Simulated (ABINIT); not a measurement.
# Ca2FeH6 (Fm-3m): G0W0 with ABINIT, start to end, part 3 of 3

Wanted: ground state, empty states, screening and self-energy for Ca2FeH6 (Fm-3m).

ABINIT 10.8.3.22 (patched build); LDA and many-body steps on it, plane waves. Known limits of the many-body steps: not at the basis limit; no spin polarisation; d states lean on the start; coarse k mesh.

So far. Step 4 (Empty states on the mesh, 2×2×2 mesh, 173 bands): On this mesh the gap is 1.215 eV. Step 5 (Screening, 2×2×2 mesh, 159 bands, screening to 176.9 eV): Local fields lower ε∞ by 15 %. On a Γ-centred mesh this coarse the value itself is usually too large, while a short band sum pulls it down.

**6. Self-energy, 2×2×2 mesh, 159 bands, screening to 176.9 eV**

The self-energy is evaluated for the states that the input lists, and the levels follow from it, in one-shot runs by the linearised quasiparticle equation.

This step: G0W0 on LDA, plane waves, norm-conserving pseudopotentials.

Input file run.abi:

```
acell 3*1.0 Angstrom
rprim 
  0.000000000000 3.496077550000 3.496077550000
  3.496077550000 0.000000000000 3.496077550000
  3.496077550000 3.496077550000 0.000000000000
ntypat 3
znucl 20 26 1
natom 9
typat 1 1 2 3 3 3 3 3 3
xred 
  0.250000000000 0.250000000000 0.250000000000
  0.750000000000 0.750000000000 0.750000000000
  0.000000000000 0.000000000000 0.000000000000
  0.771967350000 0.228032650000 0.228032650000
  0.228032650000 0.771967350000 0.771967350000
  0.228032650000 0.771967350000 0.228032650000
  0.771967350000 0.228032650000 0.771967350000
  0.228032650000 0.228032650000 0.771967350000
  0.771967350000 0.771967350000 0.228032650000
pp_dirpath "pseudos"
pseudos "Ca.upf, Fe.upf, H.upf"
ecut 39
ngkpt 2 2 2
nshiftk 1
shiftk 0 0 0
kptopt 1
chksymbreak 0
istwfk *1
occopt 1
irdwfk 1
optdriver 4
nband 159
gwcalctyp 0
ecutsigx 39
symsigma 1
nkptgw 2
kptgw 
  0.5000000000 0.5000000000 0.0000000000
  0.0000000000 0.0000000000 0.0000000000
bdgw 
  20 23
  19 23
ecuteps 6.5
irdscr 1
ppmodel 1
indata_prefix "in"
outdata_prefix "out"
tmpdata_prefix "tmp"
```

On the command line:

```console
abinit run.abi > log
```

Numbers of over 12 decimals in the logs are rounded to 6 here.

Log:

```text
.Version 10.8.3.22 of ABINIT. v10.8.2 released Aug 2026.

 Symmetries : space group Fm -3 m (#225); Bravais cF (face-center cubic)
[... echo of the input left out ...]
== DATASET  1 ==================================================================
-   mpi_nproc: 1, omp_nthreads: -1 (-1 if OMP is not activated)

--- !DatasetInfo
iteration_state: {dtset: 1, }
dimensions: {natom: 9, nkpt: 3, mband: 159, nsppol: 1, nspinor: 1, nspden: 1, mpw: 6754, }
cutoff_energies: {ecut:  39.0, pawecutdg:  -1.0, }
electrons: {nelect:   4.20000000E+01, charge:   0.00000000E+00, occopt:   1.00000000E+00, tsmear:   1.00000000E-02, }

 SIGMA: Calculation of the GW corrections

 Based on a program developped by R.W. Godby, V. Olevano, G. Onida, and L. Reining.
 Incorporated in ABINIT by V. Olevano, G.-M. Rignanese, and M. Torrent.
.Using double precision arithmetic ; gwpc =  8

[... cell and pseudopotentials left out ...]
--------------------------------------------------------------------------------

 ==== K-mesh for the wavefunctions ====
 Number of points in the irreducible wedge :     3
[... list of points left out ...]
 Together with 48 symmetry operations and time-reversal symmetry
 yields     8 points in the full Brillouin Zone.

 ==== Q-mesh for screening function ====
 Number of points in the irreducible wedge :     3
[... list of points left out ...]
 Together with 48 symmetry operations and time-reversal symmetry
 yields     8 points in the full Brillouin Zone.

 vcoul_init : cutoff-mode = AUXILIARY_FUNCTION
 q-points for optical limit:   1
     1)      0.000010    0.000020    0.000030
 setmesh: FFT mesh size selected  =    54x   54x   54
          total number of points  =       157464

 Number of electrons calculated from density =   42.0000; Expected =   42.0000
 average of density, n =  0.072825
 r_s =    1.4855
 omega_plasma =   26.0313 [eV]

 === KS Band Gaps ===
  >>>> For spin  1
   Minimum direct gap =   1.2148 [eV], located at k-point      :   0.5000  0.5000  0.0000
   Fundamental gap    =   1.2148 [eV], Top of valence bands at :   0.5000  0.5000  0.0000
                                       Bottom of conduction at :   0.5000  0.5000  0.0000
 SIGMA fundamental parameters:
 PLASMON POLE MODEL  1
 number of plane-waves for SigmaX                 6735
 number of plane-waves for SigmaC and W            459
 number of plane-waves for wavefunctions          6735
 number of bands                                   159
 number of independent spin polarizations            1
 number of spinorial components                      1
 number of k-points in IBZ                           3
 number of q-points in IBZ                           3
 number of symmetry operations                      48
 number of k-points in BZ                            8
 number of q-points in BZ                            8
 number of frequencies for dSigma/dE                 9
 frequency step for dSigma/dE [eV]                0.25
 number of omega for Sigma on real axis              0
 max omega for Sigma on real axis  [eV]           0.00
 zcut for avoiding poles [eV]                     0.10

 EPSILON^-1 parameters (SCR file):
 dimension of the eps^-1 matrix on file            459
 dimension of the eps^-1 matrix used               459
 number of plane-waves for wavefunctions          6735
 number of bands                                   159
 number of q-points in IBZ                           3
 number of frequencies                               2
 number of real frequencies                          1
 number of imag frequencies                          1

 matrix elements of self-energy operator (all in [eV])

 Perturbative Calculation

--- !SelfEnergy_ee
iteration_state: {dtset: 1, }
kpoint     : [   0.500,    0.500,    0.000, ]
spin       : 1
KS_gap     :    1.215
QP_gap     :    2.283
Delta_QP_KS:    1.068
data: !SigmaeeData |
     Band     E0 <VxcDFT>   SigX SigC(E0)      Z dSigC/dE  Sig(E)    E-E0       E
       20   4.782 -24.523 -29.139   5.446   0.724  -0.381 -23.922   0.601   5.383
       21   4.782 -24.523 -29.139   5.446   0.724  -0.381 -23.922   0.601   5.383
       22   5.997 -20.625 -14.561  -3.889   0.767  -0.303 -18.956   1.669   7.665
       23   7.631 -12.800  -6.297  -4.306   0.819  -0.221 -11.001   1.799   9.430

--- !SelfEnergy_ee
iteration_state: {dtset: 1, }
kpoint     : [   0.000,    0.000,    0.000, ]
spin       : 1
KS_gap     :    2.759
QP_gap     :    4.101
Delta_QP_KS:    1.342
data: !SigmaeeData |
     Band     E0 <VxcDFT>   SigX SigC(E0)      Z dSigC/dE  Sig(E)    E-E0       E
       19   4.716 -24.137 -28.835   5.426   0.725  -0.379 -23.609   0.528   5.245
       20   4.716 -24.137 -28.835   5.426   0.725  -0.379 -23.609   0.528   5.245
       21   4.716 -24.137 -28.835   5.426   0.725  -0.379 -23.609   0.528   5.245
       22   7.475 -19.325 -12.293  -4.598   0.768  -0.301 -17.455   1.870   9.345
       23   7.475 -19.325 -12.293  -4.598   0.768  -0.301 -17.455   1.870   9.345

== END DATASET(S) ==============================================================
================================================================================

 -outvars: echo values of variables after computation  --------
           etotal      0.0000000000E+00
            nband         159
             nkpt           3
          spgroup         225
 [... the other variables as echoed above ...]

 Calculation completed.
```

Elapsed: 55 s, on 1 MPI rank of Arm Neoverse V1, shared host; peak memory 0.67 GiB.

Numbers from this step:

```yaml
g0w0_gap_on_the_points_computed: 2.282 eV
starting_gap_on_the_mesh: 1.215 eV
k_of_the_valence_top: 0.5, 0.5, 0
k_of_the_conduction_bottom: 0.5, 0.5, 0
z_at_the_valence_top: 0.724
z_at_the_conduction_bottom: 0.767
least_direct_g0w0_gap_on_the_computed_points: 2.282 eV
```

The gap on the mesh goes from 1.21 eV to 2.28 eV, a correction of +1.07 eV.

Limits: finite bands, cutoff and mesh; no spin polarisation; d states lean on the start; coarse k mesh. v1 is the top filled band, c1 the lowest empty one. The levels before and after the correction (eV, zero at the valence-band top of each column):

|  | conduction bottom | valence top |
| --- | --- | --- |
| Kohn-Sham | 1.21 | 0.00 |
| G0W0 | 2.28 | 0.00 |

|  | level | energy (eV) |
| --- | --- | --- |
| Kohn-Sham | (0.5 0.5 0) v2-v1 | 0.000 |
| Kohn-Sham | (0.5 0.5 0) c1 | 1.215 |
| Kohn-Sham | (0.5 0.5 0) c2 | 2.849 |
| G0W0 | (0.5 0.5 0) v2-v1 | 0.000 |
| G0W0 | (0.5 0.5 0) c1 | 2.282 |
| G0W0 | (0.5 0.5 0) c2 | 4.047 |

**7. Where the time went**

Times are wall times on 1 MPI rank of Arm Neoverse V1, shared host, good to a factor of about two.

| step | time | share | memory (GiB) |
| --- | --- | --- | --- |
| ground state | 2.8 min | 28 % | 0.13 |
| bands along the symmetry lines | 3 min | 29 % | 0.14 |
| empty states on the mesh | 2.1 min | 21 % | 0.13 |
| screening | 79 s | 13 % | 0.66 |
| self-energy | 55 s | 9 % | 0.67 |

**8. Outcome**

```json
{
  "LDA gap": "1.21 eV, indirect (only 9 meV under the direct gap)",
  "G0W0 gap on the mesh": "2.28 eV",
  "GW settings": "2×2×2 mesh, 159 bands, screening to 176.9 eV, Godby-Needs plasmon pole",
  "known limits": "not at the basis limit; no spin polarisation; d states lean on the start; coarse k mesh"
}
```

**Reading.** G0W0 moves the gap on the mesh from 1.21 eV to 2.28 eV (+1.07 eV), with Z of 0.72 and 0.77 at the edges. Local fields lower the RPA ε∞ on this mesh from 5.94 to 5.06; a Γ-centred mesh this coarse tends to raise both, most where the direct gap is narrow, while a short band sum lowers them. Only 2 of the mesh's irreducible points were corrected, so a valley elsewhere could overtake. Bands and cutoff are finite, so the gap is not at the basis limit. The miss can reach some tenths of an eV and take either sign; the mesh is an error of its own. In the G0W0 run levels were corrected at 2 k points alone, so a gap called «on the mesh» is the least over those, and an edge elsewhere would be missed. The 2×2×2 mesh is coarse for this cell, which bears on the long-range parts of exchange and screening. The runs have no spin polarisation. For a closed low-spin shell that is the natural state; where a d or f shell is open it is a constraint, and the gap is then not the crystal's own. With d states at the gap, one-shot GW leans hard on its start.

[Paths, hosts, dates, memory and timing lines, banners, echoed tables and standing remarks are left out of the program output.]

[Logs are printed without paths, hosts, clocks, repeated set-up lines and the standing remarks that a program may print on its own settings, such as how far it seeks lower states.]

[Runs of the session that timed out or met a known fault of the program may be left out.]

[Hosts, paths, dates, database ids (printed as entryN), source tags and the programs' standing remarks are cut or masked in the printed files.]

[G0W0 gaps are taken among the corrected bands and points alone; a level outside them can change the order at an edge.]

[Where the unnamed code stands beside ABINIT at settings called matched, ABINIT's density can come from a denser mesh and the files from another edition; pairs whose starting gaps differed by over 0.03 eV were left out, so agreement reads better than it is.]
